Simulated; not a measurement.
**C_Si-V_C in SiC (F-43m): charge-transition levels and formation energies**

Charge states of C_Si-V_C in SiC (F-43m), set against the band edges. Model: a cell of 64 host atoms with 1 site emptied and 1 C put on a site of the host.

Main program and level: unnamed code; place-levels on LDA runs: charge-transition levels and formation energies with image-charge correction and potential alignment at the atomic sites.

Experimental background.

For SiC, cubic 3C zincblende (literature value), “Insight into the structural, elastic and electronic properties of a new orthorhombic 6O-SiC polytype” (2020, pmc:7200658) quotes earlier work: band gap (indirect gap) 2.4 eV [literature value; measurement temperature and method not stated].

## 1. The starting structure

The cell holds 63 atoms: 31 Si and 32 C. Cell: a = 8.658 Å, b = 8.658 Å, c = 8.658 Å, α = 90.0°, β = 90.0°, γ = 90.0°. It derives from SiC (space group F-43m). Nearest the centre at fractional (0.438, 0.438, 0.438): C56 at 0.94 Å, C30 at 2.36 Å, C45 at 2.36 Å, C52 at 2.36 Å, Si33 at 2.36 Å, Si11 at 2.36 Å, Si18 at 2.36 Å, Si27 at 3.20 Å.

Known beforehand: the electronic dielectric constant, 7.06, and the static one, 10.43, computed on the host (DFPT, PBEsol, on the r2SCAN cell), and a cell off the functional's own equilibrium shifts the ionic part.

The cell's shortest repeat is 8.7 Å.

## 2. Charge states

Levels follow from differences of total energies between charge states, each relaxed by itself.

Random displacements of about 0.05 Å break the site symmetry at the start, so that the relaxation can reach a distorted minimum if there is one. Forces are taken at the zone centre alone. The cell holds 1 electron fewer than the neutral one, with a uniform background that keeps it neutral on the whole. The electron count is odd, so at least one spin is unpaired; this run locks the moment at 1 μB.

The sampling was tested on the host first: at the k-points planned (1x1x1 Gamma-centred) its energy lies 0.066 eV an atom from the dense-mesh value, so the final energies take a denser sampling.

One state's input; the others differ in charge, spin, start and seed, and in occupations where the table says so.

Contents of qp1_M1.relax_smeared/input.yaml:

```yaml
crystal:
  lattice:
    - [8.65794604, 0.0, 0.0]
    - [0.0, 0.0, -8.65794604]
    - [0.0, 8.65794604, 0.0]
  atoms:
    - { symbol: Si, position: [0.0, 0.0, 0.0] }
    - { symbol: Si, position: [0.0, 0.25, 0.25] }
[... 8 atom lines left out ...]
    - { symbol: Si, position: [0.25, 0.25, 0.5] }
[... 1 atom line left out ...]
    - { symbol: C, position: [0.125, 0.375, 0.625] }
    - { symbol: C, position: [0.375, 0.125, 0.625] }
[... 3 atom lines left out ...]
    - { symbol: Si, position: [0.25, 0.5, 0.25] }
[... 1 atom line left out ...]
    - { symbol: C, position: [0.125, 0.625, 0.375] }
[... 1 atom line left out ...]
    - { symbol: C, position: [0.375, 0.625, 0.125] }
[... 3 atom lines left out ...]
    - { symbol: Si, position: [0.25, 0.5, 0.75] }
    - { symbol: Si, position: [0.25, 0.75, 0.5] }
[... 2 atom lines left out ...]
    - { symbol: C, position: [0.375, 0.625, 0.625] }
[... 2 atom lines left out ...]
    - { symbol: Si, position: [0.5, 0.25, 0.25] }
[... 2 atom lines left out ...]
    - { symbol: C, position: [0.625, 0.125, 0.375] }
    - { symbol: C, position: [0.625, 0.375, 0.125] }
[... 2 atom lines left out ...]
    - { symbol: Si, position: [0.5, 0.0, 0.5] }
    - { symbol: Si, position: [0.5, 0.25, 0.75] }
[... 1 atom line left out ...]
    - { symbol: Si, position: [0.75, 0.25, 0.5] }
[... 1 atom line left out ...]
    - { symbol: C, position: [0.625, 0.375, 0.625] }
[... 3 atom lines left out ...]
    - { symbol: Si, position: [0.5, 0.75, 0.25] }
    - { symbol: Si, position: [0.75, 0.5, 0.25] }
[... 1 atom line left out ...]
    - { symbol: C, position: [0.625, 0.625, 0.375] }
[... 3 atom lines left out ...]
    - { symbol: C, position: [0.5, 0.5, 0.5] }
[... 6 atom lines left out ...]
    - { symbol: C, position: [0.875, 0.875, 0.875] }
  host:
    repeats: [2, 2, 2]
    atoms:
      - { symbol: Si, position: [0.0, 0.0, 0.0] }
      - { symbol: Si, position: [0.0, 0.5, 0.5] }
      # ... 6 more atoms of the perfect host
total_charge: 1
basis:
  ecutwfc: 420
  xc_grid: 2
hamiltonian:
  xc: lda
kpoints:
  mp_grid: { grid: [1, 1, 1] }
magnetization:
  spin_polarized: true
  initial_magnetization: 1
  spin_locking: { lock_magnetization: hard }
scf:
  occupations: { method: fermi_dirac, width: 0.01 }
  max_iter: 60
output:
  forces: true
  charged_corrections:
    epsilon: 7.06
    static_epsilon: 10.43
    defect_position: [0.4375, 0.4375, 0.4375]
relax:
  f_tol: 0.01
  max_steps: 80
  random_displacement: { amplitude: 0.05, seed: 5948 }
checkpoint:
  write: "../qp1_M1.relax_smeared.run"
  compress: false
  write_wavefunctions: true
  write_every: 100000
```

On the command line:

```
$ dft run input.yaml --threads 4 --pin off --max-ram 9420MiB --backend cpu --events-out ev --progress --plain --runs-dir out
```

Defect states can disperse in a cell of this size, so the energy is taken again at a 2×2×2 shifted mesh, on the relaxed structure.

The run of this state that the levels use, under LDA:

Contents of qp1_M1.point/input.yaml:

```yaml
crystal:
  checkpoint: "../qp1_M1.relax_smeared.run"
  host: checkpoint
total_charge: 1
basis:
  ecutwfc: 420
  xc_grid: 2
hamiltonian:
  xc: lda
kpoints:
  mp_grid: { grid: [2, 2, 2], shift: [0.5, 0.5, 0.5] }
magnetization:
  spin_polarized: true
  initial_magnetization: 1
  spin_locking: { lock_magnetization: hard }
scf:
  occupations: { method: fermi_dirac, width: 0.01 }
  max_iter: 60
output:
  forces: true
  eigenvalues: true
  charged_corrections:
    epsilon: 7.06
    static_epsilon: 10.43
    defect_position: [0.4375, 0.4375, 0.4375]
  eigenstates: { localisation: true }
  populations: true
  efg: {}
checkpoint:
  write: "../qp1_M1.point.run"
  compress: false
  write_wavefunctions: false
  write_every: 100000
```

Relaxations under LDA at the zone centre alone; times on 4 threads of Arm Neoverse V1, shared host:

| charge | moment (μB) | occupations | outcome | steps | largest displacement against the far atoms (Å) | time |
| --- | --- | --- | --- | --- | --- | --- |
| +1 | 1 | fermi-dirac | converged | 7 | 0.53 | 40 s |
| 0 | 2 | fermi-dirac | converged | 15 | 0.53 | 69 s |
| 0 | 0 | fermi-dirac | converged | 8 | 0.61 | 21 s |

Single points under LDA at a 2×2×2 shifted mesh; times on 4 threads of Arm Neoverse V1, shared host:

| charge | moment (μB) | occupations | outcome | time |
| --- | --- | --- | --- | --- |
| +1 | 1 | fermi-dirac | converged | 83 s |
| 0 | 2 | fermi-dirac | converged | 1.7 min |
| 0 | 0 | fermi-dirac | converged | 36 s |

Distances (Å) from the ideal centre to the nearest atoms after relaxation with LDA:

| charge | moment (μB) | 1. | 2. | 3. | 4. | 5. | 6. |
| --- | --- | --- | --- | --- | --- | --- | --- |
| 0 | 2 | C 1.46 | C 2.17 | C 2.18 | C 2.18 | Si 2.41 | Si 2.43 |
| 0 | 0 | C 1.53 | C 2.19 | C 2.19 | C 2.20 | Si 2.42 | Si 2.42 |
| +1 | 1 | C 1.46 | C 2.17 | C 2.18 | C 2.18 | Si 2.43 | Si 2.44 |

## 3. Placing the levels, LDA

A charged cell interacts with its images and the background, and its potential has another zero than the host's. place-levels removes the first by a point-charge model, screened by the static dielectric constant since the ions have relaxed around the charge, and the second by comparing potentials at atoms far from the defect.

The host is a run of the defect-free crystal in the same cutoffs, grids and k-points, so that basis and sampling errors cancel in part in the differences. The host is run in a cell of 8 atoms on a matching mesh. Its band edges are searched through the zone by a band path, so the gap is smaller than, or equal to, that on the mesh. Chemical potentials are energies per atom of Si (diamond), run with the same functional and cutoff.

Contents of levels.point.yaml:

```yaml
host:
  run: host.point.run
states: [qp1_M1.point.run, q0_M2.point.run, q0.point.run]
geometry_from:
  qp1_M1.point.run: qp1_M1.relax_smeared.run
  q0_M2.point.run: q0_M2.relax_smeared.run
  q0.point.run: q0.relax_smeared.run
chemical_potentials:
  Si:
    energy: -608.647425
    dataset: "<sha256 of the dataset>"
epsilon: 7.06
static_epsilon: 10.43
vertical:
  - { from: qp1_M1.point.run, to: qp1_M1.point_neutral.run }
```

On the command line:

```
$ dft place-levels levels.point.yaml -- --threads 4 --pin off --max-ram 9420MiB
```

Numbers of over 12 decimals in the logs are rounded to 6 here.

What it wrote:

```text
[... repeated set-up lines and file paths are left out, and long positions are rounded to six places ...]
(+1/0) 1.391 eV above the valence edge (+1.569 eV without the band-filling correction), in the conduction band
formation energy of charge +1: +5.199 eV with the Fermi level at the valence edge
formation energy of charge 0: +6.590 eV with the Fermi level at the valence edge
vertical +1 to 0: no energy, since no alignment is typed
  the change from vertical[0].from (qp1_M1.point.run) to vertical[0].to (qp1_M1.point_neutral.run): by its potential at epsilon 7.06 it stands at 0.364 0.364 0.364, with an rms radius of about 3.9 Å (2.3 2.3 2.3 Å across the planes of the cell's vectors); [...]
  edges by lda, gap 1.300 eV; the host is sampled to repeats of 24.49 Å
  the defect's cells are sampled to repeats of 24.49 Å, like sampling
  charge +1: -26666.0433 eV with its correction of -0.164 eV, at epsilon 10.43, aligned at sites: -0.3900 eV, mean over 32 atomic sites at or beyond 4.33 Å from the defect at [0.4375, 0.4375, 0.4375], with -0.007575 for the charge's moments and without [...]
  charge 0: +0.000 eV for its dipole among its images, +0.017 omitted
  charge 0: states[1] (q0_M2.point.run) stands 0.404 eV higher, with a moment of 2.00 μB against 0.00
  states[1] (q0_M2.point.run): levels filled in part (TS 0.002 eV): its energy is of no whole electron's
  of states[0] (qp1_M1.point.run): it parts from the run at its places by a charge that spreads by about 2.3 Å along one vector (1.5 Å or more is wide), by its potential at epsilon 7.06, taken for that of held ions (one typed too small widens it), where the [...]
  of states[2] (q0.point.run): a band-filling correction moves a carrier to the host's band edge, which changes its energy by -0.178 eV; its displacements don't fall off away from the defect: farther atoms stand 0.021 Å off the host's places. [...]
  of states[1] (q0_M2.point.run): its displacements don't fall off away from the defect: farther atoms stand 0.019 Å off the host's places. [...]
  of vertical[0].from (qp1_M1.point.run): its displacements don't fall off away from the defect: farther atoms stand 0.018 Å off the host's places. [...]
  vertical[0].to (qp1_M1.point_neutral.run): levels filled in part (TS 0.005 eV): its energy is of no whole electron's
  of vertical[0].to (qp1_M1.point_neutral.run): its displacements don't fall off away from the defect: farther atoms stand 0.018 Å off the host's places. [...]
```

It took 0.33 s on 4 threads of Arm Neoverse V1, shared host.

Levels between the charges placed, in eV above the valence top:

|  | gap (eV) | (+1/0) |
| --- | --- | --- |
| LDA | 1.30 | 1.39 |

Corrections by state:

| charge | moment (μB) | image terms and alignment (eV) | band filling (eV) | ε used | over the lowest of its charge, as the program ranks them, band filling apart (eV) |
| --- | --- | --- | --- | --- | --- |
| +1 | 1.0 | -0.164 | - | 10.43 | 0.000 |
| 0 | 0.0 | 0.000 | -0.178 | - | 0.000 |
| 0 | 2.0 | 0.000 | - | - | 0.404 |

The charged structures listed were also run neutral, and place-levels reads from each pair, by the potential or the spins, how wide the charge is by which they differ; that can be the carrier of either run.

| charge | rms radius (Å) | spread where it is widest against the cell (Å) | wide from (Å) | reading |
| --- | --- | --- | --- | --- |
| +1 | 3.9 | 2.27 | 1.50 | wide |

The neutral runs of these pairs need not share the spin of the lowest neutral state, and very wide values only mean spread over the cell.

From the program's caveats on the states, each cut to its opening words:

- charge +1 (1 μB): it parts from the run at its places by a charge that spreads by about 2.3 Å along one vector (1.5 Å or more is wide), by its potential at epsilon 7.06, taken [...]
- charge +1 (1 μB): the host's ions (past the first shell or, of a walk that freed a part, those that it held) aren't shown at rest: they stand up to 0.073 Å off their sites, 2.51 [...]
- charge +1 (1 μB): its displacements don't fall off away from the defect: farther atoms stand 0.018 Å off the host's places
- charge 0: a band-filling correction moves a carrier to the host's band edge, which changes its energy by -0.178 eV
- charge 0: its displacements don't fall off away from the defect: farther atoms stand 0.021 Å off the host's places
- charge 0 (2 μB): its displacements don't fall off away from the defect: farther atoms stand 0.019 Å off the host's places
- charge 0 (2 μB): its moments are held at its close (magnetization.spin_locking), by a field of 0.156 eV a Bohr magneton, and its energy and levels are of the state that this [...]

The host's formation energy from the elements is -0.280 eV per atom; it sets how far the chemical potentials can move.

Formation energies (eV), C-rich (Δμ(C) = 0.00 eV, Δμ(Si) = -0.56 eV):

| charge | Fermi level at the valence top | at the conduction bottom |
| --- | --- | --- |
| +1 | 4.64 | 5.94 |
| 0 | 6.03 | 6.03 |

Formation energies (eV), Si-rich (Δμ(Si) = 0.00 eV, Δμ(C) = -0.56 eV):

| charge | Fermi level at the valence top | at the conduction bottom |
| --- | --- | --- |
| +1 | 5.20 | 6.50 |
| 0 | 6.59 | 6.59 |

## 4. Summary of results

| Quantity | Value |
| --- | --- |
| gap of the host | 1.30 eV (LDA) |
| level (plus 1/0) | 1.39 eV above the valence top, past the conduction bottom (1.57 eV above the valence top without the band-filling term) |
| lowest of the charges placed, just above the valence top (0.02 eV) | +1 |
| lowest of the charges placed, just below the conduction bottom (0.02 eV) | +1 |
| lowest formation energy at mid-gap of the charges run, C-rich | 5.29 eV |
| lowest formation energy at mid-gap of the charges run, Si-rich | 5.85 eV |

Of the charges placed (0 and +1), +1 is the lowest from 0.02 eV above the valence top to 0.02 eV below the conduction bottom, a gap of 1.30 eV. Charges above +1 and below 0 were not placed, so these runs say nothing of levels that involve them. States placed: +1 at 1 μB; 0 at 0 μB and 2 μB. Other spin states or structures, where not listed, weren't placed. The program finds carriers beyond a band edge of the host and adds a band-filling term at charge 0 (-0.18 eV); steps to such a charge show no bound level, and a defect level inside a band would be read the same way. What this leaves open: the images are only 8.7 Å apart; LDA makes the gap too small and tends to spread out bound carriers; force components of up to 0.53 eV/Å remain in a run at the final settings.

Computed beside measured:

| quantity | measured | LDA |
| --- | --- | --- |
| band gap (least gap of the host) (eV) | 2.4 | 1.30 (-1.10 eV) |

Measured values from pmc:7200658 (2020).

**Verdict.** The band gap is off by -1.10 eV: a clear miss. Local and semilocal functionals usually give gaps below the measured ones. Zero-point and thermal motion shift the measured gap.

[Logs are printed without paths, hosts, clocks, repeated set-up lines and the standing remarks that a program may print on its own settings, such as how far it seeks lower states.]

[Hosts, paths, dates, database ids (printed as entryN), source tags and the programs' standing remarks are cut or masked in the printed files.]

[Where a table of states has a column of steps, it counts the stored structures, which are thinned; the runs took as many ionic steps or more.]

[A defect's name tells the site on which it was built; relaxed atoms can leave that site.]

[For some hosts the program warned that the k-mesh of the response run may be too coarse for force constants and the static dielectric constant; such warnings are not shown here.]
